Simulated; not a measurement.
A series of runs on ZnSe (Stilleite).

It takes space group F-43m (No. 216, cubic). The conventional cell has a = 5.668 Å, b = 5.668 Å, c = 5.668 Å, α = 90.00°, β = 90.00°, γ = 90.00°. Nearest to Zn lie 4 Se at 2.45 Å. Se has 4 Zn at 2.45 Å nearest. Farther neighbours and most contacts between anions are not listed.

```yaml
crystal:
  lattice:
    - [0.00000, 2.83380, 2.83380]
    - [2.83380, 0.00000, 2.83380]
    - [2.83380, 2.83380, 0.00000]
  atoms:
    - { symbol: Zn, position: [0.00000, 0.00000, 0.00000] }
    - { symbol: Se, position: [0.25000, 0.25000, 0.25000] }
```

The cell and positions come from the Crystallography Open Database and are kept as given unless a step says otherwise.

Gaps on one mesh (6×6×6 mesh, 189 empty bands, screening to 150 eV, PAW set soft_1 files) as the start is changed. Program: an electronic-structure code.

```csv
run,exact-exchange fraction,start gap (eV),G0W0 gap (eV)
PBE,0,1.283,2.381
PBE with 5 % exact exchange,0.05,1.620,2.554
PBE with 20 % exact exchange,0.2,2.673,3.004
PBE with 60 % exact exchange,0.6,5.704,4.065
PBE with 90 % exact exchange,0.9,8.101,4.772
```

Question: Fit the last column against the exact-exchange fraction by a straight line and predict the withheld run, PBE with 15 % exact exchange (exact-exchange fraction = 0.15). How good is the prediction?

Least squares: the means are x = 0.35 and y = 3.355 eV; Σ(x − x̄)(y − ȳ) = 1.591 and Σ(x − x̄)² = 0.6, so the slope is 2.652.

G0W0: 2.427 +2.6516 x eV, with an r.m.s. residual of 0.041 eV. It predicts 2.825 eV; the run gave 2.860 eV, a miss of +0.035 eV, 1 % of the range of the series. The prediction is good.

The start's gap rises by 7.58 eV per unit and the G0W0 gap by 2.65 eV, 35 % of it: G0W0 removes part of the dependence on its start, not all.

Limits: not at the basis limit; no spin-orbit coupling.

Measured cost of this study's runs, whether or not they are used above (G0W0, ZnSe, 2 atoms, k-mesh 6×6×6, cutoff 420 eV, 189 empty bands, screening cutoff 150 eV, contour deformation), all on 1 × NVIDIA H100 80GB HBM3 (shared by up to 6 runs) with 3 threads of AMD EPYC 7R13 (Zen 3), shared host:

| level | runs | wall time |
| --- | --- | --- |
| PBE | 1 | 26 s |
| PBEh | 5 | 54 to 80 s each |

[Paths, hosts, dates, memory and timing lines, banners, echoed tables and standing remarks are left out of the program output.]

[Logs are printed without paths, hosts, clocks, repeated set-up lines and the standing remarks that a program may print on its own settings, such as how far it seeks lower states.]

[Runs of the session that timed out or met a known fault of the program may be left out.]

[Cells called generated may have been cut or substituted from an entry of the Crystallography Open Database or the Materials Project.]

[Hosts, paths, dates, database ids (printed as entryN), source tags and the programs' standing remarks are cut or masked in the printed files.]
